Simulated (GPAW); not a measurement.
# How the form of the self-energy moves the gap of Ga2O3 (C2/m)

Aim: compare treatments of exchange, screening and correlation for the gap of Ga2O3 (C2/m).

Calculated with GPAW 26.7.0; PBE and many-body steps on it, plane waves.

**What was measured.**

- Gap 4.6 eV: optical gap, direct-transition analysis, x = 0.0; diffuse reflectance, Tauc plot; 300 K; powder (solid-state synthesised powder, 1400 C in air) (“Photoelectric Studies as the Key to Understanding the Nonradiative Processes in Chromium Activated NIR Materials”, 2024, pmc:11328124).

- Gap 4.88 eV: optical direct gap from Tauc plot; optical transmission, Tauc plot; film (as-deposited 50 nm PLD film, (-201) oriented) on c-plane sapphire (“beta-phase (AlxGa1-x)2O3 thin film with Al composition more than 70%”, 2020, arxiv:2005.05799).

- Gap 4.5 eV: optical absorption edge from ellipsometry; spectroscopic ellipsometry; film (oxidised 75 nm GaSe layer, annealed at 800 C in oxygen) on Al2O3 (“Thin Ga2O3 Layers by Thermal Oxidation of van der Waals GaSe Nanostructures for Ultraviolet Photon Sensing”, 2024, pmc:11320379).

- Gap 4.65 eV: direct optical gap from Tauc extrapolation, as-deposited; optical transmittance, Tauc plot; film (polycrystalline sputtered film, about 164 nm, on sapphire, not annealed) on Al2O3 (0006) (“Effects of Post Annealing on Electrical Performance of Polycrystalline Ga2O3 Photodetector on Sapphire”, 2020, pmc:7206477).

- Gap 5.04 eV: direct optical gap from Tauc plot; UV-vis transmittance; 300 K; film (two-step MBE film, (-201) oriented) on c-sapphire (“Structural and surface characterizations of 2D β-In2Se3/3D β-Ga2O3 heterostructures grown on c-Sapphire substrates by molecular beam epitaxy”, 2024, pmc:10907755).

This is a selection; 6 further reports are not listed.

## (1) Set-up

Symmetry: C2/m, No. 12, monoclinic system. Conventional cell: a = 12.214 Å, b = 3.037 Å, c = 5.798 Å, α = 90.00°, β = 103.83°, γ = 90.00°. Nearest to Ga lie 4 O at 1.83 to 1.86 Å. Ga has 6 O at 1.94 to 2.07 Å nearest. O has 3 Ga at 1.83 to 1.94 Å nearest. Nearest to O lie 4 Ga at 1.86 to 2.07 Å. O has 3 Ga at 1.83 to 1.94 Å nearest. Farther neighbours and most contacts between anions are not listed.

Coordinates:

```cif
data_structure
_symmetry_space_group_name_H-M 'P 1'
_symmetry_Int_Tables_number 1
_cell_length_a 6.2930
_cell_length_b 6.2930
_cell_length_c 5.7981
_cell_angle_alpha 103.414
_cell_angle_beta 103.414
_cell_angle_gamma 27.928
_cell_volume 104.42
loop_
_atom_site_label
_atom_site_type_symbol
_atom_site_fract_x
_atom_site_fract_y
_atom_site_fract_z
_atom_site_occupancy
Ga1 Ga 0.09050 0.09050 0.79460 1
Ga2 Ga 0.90950 0.90950 0.20540 1
Ga3 Ga 0.65866 0.65866 0.31402 1
Ga4 Ga 0.34134 0.34134 0.68598 1
O5 O 0.16450 0.16450 0.10980 1
O6 O 0.83550 0.83550 0.89020 1
O7 O 0.17330 0.17330 0.56320 1
O8 O 0.82670 0.82670 0.43680 1
O9 O 0.49590 0.49590 0.25660 1
O10 O 0.50410 0.50410 0.74340 1
```

The cell and positions come from the Crystallography Open Database and are kept as given unless a step says otherwise.

## (2) Empty states on the mesh, 4×4×4 mesh, 134 bands

This step: GPAW 26.7.0; DFT, PBE, plane waves, PAW.

The sums over transitions need many empty states on a uniform mesh; this step solves for them.

run.py

```python
import json
import numpy as np
from gpaw.mpi import world
from gpaw import GPAW

calc = GPAW('gs.gpw').fixed_density(kpts={'size': (4, 4, 4), 'gamma': True},
    nbands=156,
    convergence={'bands': 134},
    txt='nscf.txt')
calc.write('full.gpw', mode='all')
res = {}
kpts = calc.get_ibz_k_points()
res['kpts'] = kpts
res['eigenvalues'] = [calc.get_eigenvalues(kpt=k) for k in range(len(kpts))]
res['n_electrons'] = calc.get_number_of_electrons()

if world.rank == 0:
    with open('result.json', 'w') as f:
        json.dump(res, f, default=lambda x: x.tolist())
```

Command:

```
mpirun -n 4 gpaw python run.py
```

Numbers of over 12 decimals in the logs are rounded to 6 here.

What it wrote:

```text
Diagonalizing LCAO Hamiltonian
Converting LCAO to pw mode
convergence criteria:
- Maximum integral of absolute [eigenst]ate change: 4e-08 eV^2 / valence electron
maximum number of iterations: 100

SCF iterations
|iter     |     time |      energy | eigst |  dens |
|iter:   1|  |             | +3.95 |       |
|iter:   2|  |             | +2.69 |       |
|iter:   3|  |             | +1.58 |       |
[...]
|iter:  12|  |             | -6.83 |       |
|iter:  13|  |             | -7.22 |       |
|iter:  14|  |             | -7.79c|       |
SCF steps: 14
  __  _  _
 | _ |_)|_||  |
 |__||  | ||/\| - 26.7.0

Input parameters:
  mode=PW(ecut=600.0),
  convergence={'bands': 134},
  gpts=array([36, 36, 35]),
  kpts=MonkhorstPack(size=(4, 4, 4), gamma=True),
  maxiter=100,
  nbands=156,
  occupations=Occupations(name='fermi-dirac', width=0.001, fixmagmom=False),
  parallel={},
  xc=XC(name='PBE')
# Writing to full.gpw (mode='all')
  [... matrices ...]

timing:  # [seconds]
  Total: 0.091  # ━━━━━━━━━━━━━━━━━━━━━━━━━━━━━━━━━━━━━━━━━━━━━━━━━━━━━━━━━━━
```

The job ended after 2.5 min (4 MPI ranks of Arm Neoverse V1, shared host; peak memory 1.3 GiB).

Numbers from this step:

```yaml
gap: 2.431 eV
k_of_the_valence_top: 0.5, 0.5, 0.5
k_of_the_conduction_bottom: 0, 0, 0
least_direct_gap: 2.460 eV
k_points_computed: 24
lowest_point_of_the_top_converged_band_above_the_valence_top: 51.5475 eV
```

On this mesh the gap is 2.431 eV.

## (3) G0W0, Godby-Needs plasmon pole

Now the one-shot GW correction: screening in the RPA, then the self-energy of the levels asked for.

This step: G0W0 with a vertex from the rALDA kernel on PBE, plane waves, PAW.

run.py

```python
import json
import numpy as np
from gpaw.mpi import world
from gpaw.response.g0w0 import G0W0

gw = G0W0('full.gpw',
    filename='gw',
    kpts=[0, 23],
    bands=(22, 26),
    ecut=65,
    nbands=124,
    integrate_gamma='WS',
    ppa=True,
    xc='rALDA',
    fxc_mode=None,
    fxc_modes=['GWP', 'GWS', 'GWG'],
    do_GW_too=True)
gw.calculate()
res = {mode: {k: v for k, v in r.items() if k != 'sigma_eskwn'}
       for mode, r in gw.all_results.items()}

if world.rank == 0:
    with open('result.json', 'w') as f:
        json.dump(res, f, default=lambda x: x.tolist())
```

Command:

```
mpirun -n 4 gpaw python run.py
```

What it wrote:

```text
Using integrator: PointIntegrator
FrequencyGridDescriptor(from 0.000+0.000j to 0.000+27.211j eV, 2 points)
Nonperiodic BCs:  [False False False]
Using integrator: PointIntegrator
FrequencyGridDescriptor(from 0.000+0.000j to 0.000+27.211j eV, 2 points)
Nonperiodic BCs:  [False False False]
  ___  _ _ _
 |   || | | |
 | | || | | |
 |__ ||_____|
 |___|

BZ k-points: Symmetries present (total): 4

  [... matrices ...]
64 k-points: 4 x 4 x 4 Monkhorst-Pack grid + [1/8,1/8,1/8]
24 k-points in the irreducible part of the Brillouin zone
       k-points in crystal coordinates                weights
   0:     0.00000000    0.00000000    0.00000000          1/64
   1:     0.00000000    0.00000000    0.25000000          2/64
   2:     0.00000000    0.00000000    0.50000000          1/64
   3:     0.25000000   -0.25000000    0.00000000          2/64
   4:     0.25000000   -0.25000000    0.25000000          4/64
   5:     0.25000000   -0.25000000    0.50000000          2/64
   6:     0.25000000    0.00000000   -0.25000000          4/64
   7:     0.25000000    0.00000000    0.00000000          4/64
   8:     0.25000000    0.00000000    0.25000000          4/64
   9:     0.25000000    0.00000000    0.50000000          4/64
          ...
  23:     0.50000000    0.50000000    0.50000000          1/64

Distributing spins, k-points and bands (1 x 2 x 4) over 4 processes
Number of blocks: 1

Quasi particle states:
k-points (IBZ indices): [0, 23]
Band range: (22, 26)
  [... matrices ...]
Computational parameters:
Plane wave cut-off: 65 eV
Number of bands: 124
Coulomb cutoff: None
Broadening: 0.1 eV

fxc modes: GW, GWG, GWP, GWS
Kernel: rALDA
Using Godby-Needs plasmon-pole approximation:
  Fitting energy: i*E0, E0 = 1.000 Hartree
Summing all q:

Calculating screened Coulomb potential
No Coulomb truncation
FrequencyGridDescriptor(from 0.000+0.000j to 0.000+27.211j eV, 2 points)
Removing empty qpoint cache files...

Calculating chi0 body with:
    Ground state adapter containing:
    Number of spins: 1
    Number of kpoints: 64
    Number of irreducible kpoints: 24
    Number of completely occupied states: 24
    Number of partially occupied states: 24
    Occupied states memory: 16.611328125 M / cpu

    Linear response parametrization:
    q_c: [0.0, 0.0, 0.0]
    Number of frequency points: 2
    Planewave cutoff: 65.0
    Number of bands: 124
    Number of planewaves: 113
    Broadening (eta): 1e-06
    comm.size: 4
    kncomm.size: 4
    blockcomm.size: 1

    Memory estimate of potentially large arrays:
        chi0_wGG: 0.389679 M / cpu
Integrating chi0 body.

Symmetries of q_c:
    Direct symmetries (Uq -> q): 4
    Indirect symmetries (TUq -> q): 0
In total 4 allowed symmetries.

  [... matrices ...]
24 groups of equivalent kpoints. 62.5% reduction.

Integral kind: response function
Integrating chi0 head and wings.

Symmetries of q_c:
    Direct symmetries (Uq -> q): 4
    Indirect symmetries (TUq -> q): 0
In total 4 allowed symmetries.

  [... matrices ...]
24 groups of equivalent kpoints. 62.5% reduction.

Integral kind: response function wings
Negative densities found! (magnitude 816.585559)
These will be reset to 1E-12 elec/bohr^3)
Calculating rALDA kernel at 65.0 eV cutoff
q point 0 complete
q point 1 complete
q point 2 complete
q point 3 complete
q point 4 complete
q point 5 complete
q point 6 complete
q point 7 complete
q point 8 complete
q point 9 complete
q point 10 complete
[... the further q-points ...]

Results:
f:      Occupation numbers
eps:     KS-eigenvalues [eV]
vxc:     KS vxc [eV]
exx:     Exact exchange [eV]
sigma:   Self-energies [eV]
dsigma:  Self-energy derivatives
Z:       Renormalization factors
qp:      QP-energies [eV]

k-point 0 (0): (0.000, 0.000, 0.000)                GWP
band       f     eps     vxc     exx   sigma  dsigma       Z      qp
                                                                  GWP
  22   1.000   4.721 -21.138 -26.645   5.093  -0.288   0.776   4.400
  23   1.000   4.994 -21.523 -27.160   5.233  -0.286   0.777   4.679
  24   0.000   7.453 -16.695 -12.320  -2.828  -0.189   0.841   8.754
  25   0.000  10.774 -17.097 -11.614  -3.296  -0.209   0.827  12.583
                                                                  GWS
  22   1.000   4.721 -21.138 -26.645   4.630  -0.249   0.801   4.019
  23   1.000   4.994 -21.523 -27.160   4.728  -0.247   0.802   4.264
[...]
GWG
[...]
GW
[...]
k-point 1 (23): (0.500, 0.500, 0.500)                GWP
band       f     eps     vxc     exx   sigma  dsigma       Z      qp
                                                                  GWP
[...]
GWS
[...]
GWG
[...]
GW
[...]
23   1.000   5.022 -21.086 -26.888   5.080  -0.270   0.788   4.453
  24   0.000  10.249 -18.334 -13.231  -2.924  -0.201   0.833  12.063
  25   0.000  10.403 -17.538 -12.342  -3.041  -0.204   0.831  12.193
```

The job ended after 24 min (4 MPI ranks; peak memory 9.2 GiB; 1.6 h of CPU time).

Numbers from this step:

| Item | Value |
| --- | --- |
| gap with the vertex in the polarisability | 4.071 eV |
| gap with the vertex in the self-energy | 4.694 eV |
| gap with the vertex in both | 4.435 eV |
| G0W0 gap on the points computed | 4.349 eV |
| least direct G0W0 gap on the computed points | 4.349 eV |
| Z at the valence top | 0.7877 |
| Z at the conduction bottom | 0.8469 |
| starting gap on the mesh | 2.431 eV |
| k of the valence top | 0.5, 0.5, 0.5 |
| k of the conduction bottom | 0, 0, 0 |

The gap on the mesh goes from 2.43 eV to 4.35 eV, a correction of +1.92 eV.

## (4) G0W0 with rALDA vertex

Changes to run.py since step 3:

```diff
@@ -9,4 +9,4 @@
     bands=(22, 26),
-    ecut=65,
-    nbands=124,
+    ecut=39,
+    nbands=57,
     integrate_gamma='WS',
@@ -14,5 +14,3 @@
     xc='rALDA',
-    fxc_mode=None,
-    fxc_modes=['GWP', 'GWS', 'GWG'],
-    do_GW_too=True)
+    fxc_mode='GWG')
 gw.calculate()
```

Command:

```
mpirun -n 4 gpaw python run.py
```

What it wrote:

```text
Using integrator: PointIntegrator
FrequencyGridDescriptor(from 0.000+0.000j to 0.000+27.211j eV, 2 points)
Nonperiodic BCs:  [False False False]
Using integrator: PointIntegrator
FrequencyGridDescriptor(from 0.000+0.000j to 0.000+27.211j eV, 2 points)
Nonperiodic BCs:  [False False False]
  ___  _ _ _
 |   || | | |
 | | || | | |
 |__ ||_____|
 |___|

BZ k-points: Symmetries present (total): 4

  [... matrices ...]
64 k-points: 4 x 4 x 4 Monkhorst-Pack grid + [1/8,1/8,1/8]
24 k-points in the irreducible part of the Brillouin zone
       k-points in crystal coordinates                weights
   0:     0.00000000    0.00000000    0.00000000          1/64
   1:     0.00000000    0.00000000    0.25000000          2/64
   2:     0.00000000    0.00000000    0.50000000          1/64
[...]
9:     0.25000000    0.00000000    0.50000000          4/64
          ...
  23:     0.50000000    0.50000000    0.50000000          1/64

Distributing spins, k-points and bands (1 x 2 x 4) over 4 processes
Number of blocks: 1

Quasi particle states:
k-points (IBZ indices): [0, 23]
Band range: (22, 26)
  [... matrices ...]
Computational parameters:
Plane wave cut-off: 39 eV
Number of bands: 57
Coulomb cutoff: None
Broadening: 0.1 eV

fxc modes: GWG
Kernel: rALDA
Using Godby-Needs plasmon-pole approximation:
  Fitting energy: i*E0, E0 = 1.000 Hartree
Summing all q:

Calculating screened Coulomb potential
No Coulomb truncation
FrequencyGridDescriptor(from 0.000+0.000j to 0.000+27.211j eV, 2 points)
Removing empty qpoint cache files...

Calculating chi0 body with:
    Ground state adapter containing:
    Number of spins: 1
    Number of kpoints: 64
    Number of irreducible kpoints: 24
    Number of completely occupied states: 24
    Number of partially occupied states: 24
[...]
Linear response parametrization:
    q_c: [0.0, 0.0, 0.0]
    Number of frequency points: 2
    Planewave cutoff: 39.0
    Number of bands: 57
    Number of planewaves: 63
    Broadening (eta): 1e-06
    comm.size: 4
    kncomm.size: 4
    blockcomm.size: 1

    Memory estimate of potentially large arrays:
        chi0_wGG: 0.121124 M / cpu
Integrating chi0 body.

Symmetries of q_c:
    Direct symmetries (Uq -> q): 4
    Indirect symmetries (TUq -> q): 0
In total 4 allowed symmetries.

  [... matrices ...]
24 groups of equivalent kpoints. 62.5% reduction.

Integral kind: response function
Integrating chi0 head and wings.

Symmetries of q_c:
    Direct symmetries (Uq -> q): 4
    Indirect symmetries (TUq -> q): 0
In total 4 allowed symmetries.

  [... matrices ...]
24 groups of equivalent kpoints. 62.5% reduction.

Integral kind: response function wings
Negative densities found! (magnitude 816.585559)
These will be reset to 1E-12 elec/bohr^3)
Calculating rALDA kernel at 39.0 eV cutoff
q point 0 complete
q point 1 complete
q point 2 complete
[...]
q point 9 complete
q point 10 complete
[... the further q-points ...]

Results:
f:      Occupation numbers
eps:     KS-eigenvalues [eV]
vxc:     KS vxc [eV]
exx:     Exact exchange [eV]
sigma:   Self-energies [eV]
dsigma:  Self-energy derivatives
Z:       Renormalization factors
qp:      QP-energies [eV]

k-point 0 (0): (0.000, 0.000, 0.000)                GWG
band       f     eps     vxc     exx   sigma  dsigma       Z      qp
                                                                  GWG
  22   1.000   4.721 -21.138 -26.645   4.695  -0.263   0.792   4.078
  23   1.000   4.994 -21.523 -27.160   4.763  -0.259   0.794   4.299
  24   0.000   7.453 -16.695 -12.320  -2.419  -0.170   0.855   9.125
[...]
k-point 1 (23): (0.500, 0.500, 0.500)                GWG
band       f     eps     vxc     exx   sigma  dsigma       Z      qp
                                                                  GWG
[...]
24   0.000  10.249 -18.334 -13.231  -2.593  -0.191   0.840  12.356
  25   0.000  10.403 -17.538 -12.342  -2.688  -0.192   0.839  12.506
```

It took 7.4 min on 4 MPI ranks; peak memory 4.7 GiB.

This step gave:

| Quantity | Value |
| --- | --- |
| quasiparticle gap on the points computed | 4.811 eV |
| least direct quasiparticle gap on the computed points | 4.826 eV |
| Z at the valence top | 0.7902 |
| Z at the conduction bottom | 0.8547 |
| starting gap on the mesh | 2.431 eV |
| k of the valence top | 0.5, 0.5, 0.5 |
| k of the conduction bottom | 0, 0, 0 |

Against G0W0 in GPAW (4×4×4 mesh, 124 bands, screening to 65 eV, Godby-Needs plasmon pole), the gap moves by +0.462 eV.

## (5) The runs together

Times are wall times on 4 MPI ranks of Arm Neoverse V1, shared host, good to a factor of about two.

```tsv
run	mesh	bands	screening cutoff (eV)	DFT gap (eV)	gap on the mesh (eV)	direct (eV)	time
G0W0, Godby-Needs plasmon pole	4×4×4	124	65	2.431	4.349	4.349	24 min
G0W0 with rALDA vertex	4×4×4	57	39	2.431	4.811	4.826	7.4 min
```

## (6) What came out

```
G0W0, Godby-Needs plasmon pole : 4.349 eV
G0W0 with rALDA vertex         : 4.811 eV
known limits                   : not at the basis limit; no spin-orbit coupling
```

What this shows: G0W0 with rALDA vertex: +0.462 eV against G0W0, Godby-Needs plasmon pole, at other bands or cutoff, so not like for like. With the rALDA kernel as a vertex the gap is 4.07 eV (in the polarisability), 4.69 eV (in the self-energy) and 4.44 eV (in both), against 4.35 eV without. Against experiment, by G0W0, Godby-Needs plasmon pole: the direct gap of 4.35 eV lies −0.25 eV from the measured 4.6 eV (direct, 300 K, 2024); the direct gap of 4.35 eV lies −0.53 eV from the measured 4.88 eV (direct, on c-plane sapphire, 2020); the gap of 4.35 eV lies −0.15 eV from the measured 4.5 eV (optical, on Al2O3, 2024); the direct gap of 4.35 eV lies −0.30 eV from the measured 4.65 eV (direct, on Al2O3 (0006), 2020); the direct gap of 4.35 eV lies −0.69 eV from the measured 5.04 eV (direct, 300 K, on c-sapphire, 2024). An exciton line or allowed optical edge lies below the quasiparticle gap by the binding energy; a forbidden edge can push the onset above it. These are gaps on the mesh, at modest bands and cutoff. The calculation has static nuclei and no excitons; a measured gap holds zero-point and thermal motion, which mostly lowers it. Bands and cutoff are finite, so the gap is not at the basis limit. The miss can reach some tenths of an eV and take either sign; the mesh is an error of its own. These stock PAW sets were not made for GW; the filled d or f shell of Ga lies in the frozen core, which bears on start and correction. In the G0W0 runs levels were corrected at 2 k points alone, so a gap called «on the mesh» is the least over those, and an edge elsewhere would be missed. Mesh or cutoff lie under what a gap needs, so these runs test behaviour and cost; their gaps are not to be quoted. The many-body steps are scalar-relativistic: spin-orbit coupling is not in them.

[Paths, hosts, dates, memory and timing lines, banners, echoed tables and standing remarks are left out of the program output.]

[Logs are printed without paths, hosts, clocks, repeated set-up lines and the standing remarks that a program may print on its own settings, such as how far it seeks lower states.]

[Runs of the session that timed out or met a known fault of the program may be left out.]

[Hosts, paths, dates, database ids (printed as entryN), source tags and the programs' standing remarks are cut or masked in the printed files.]
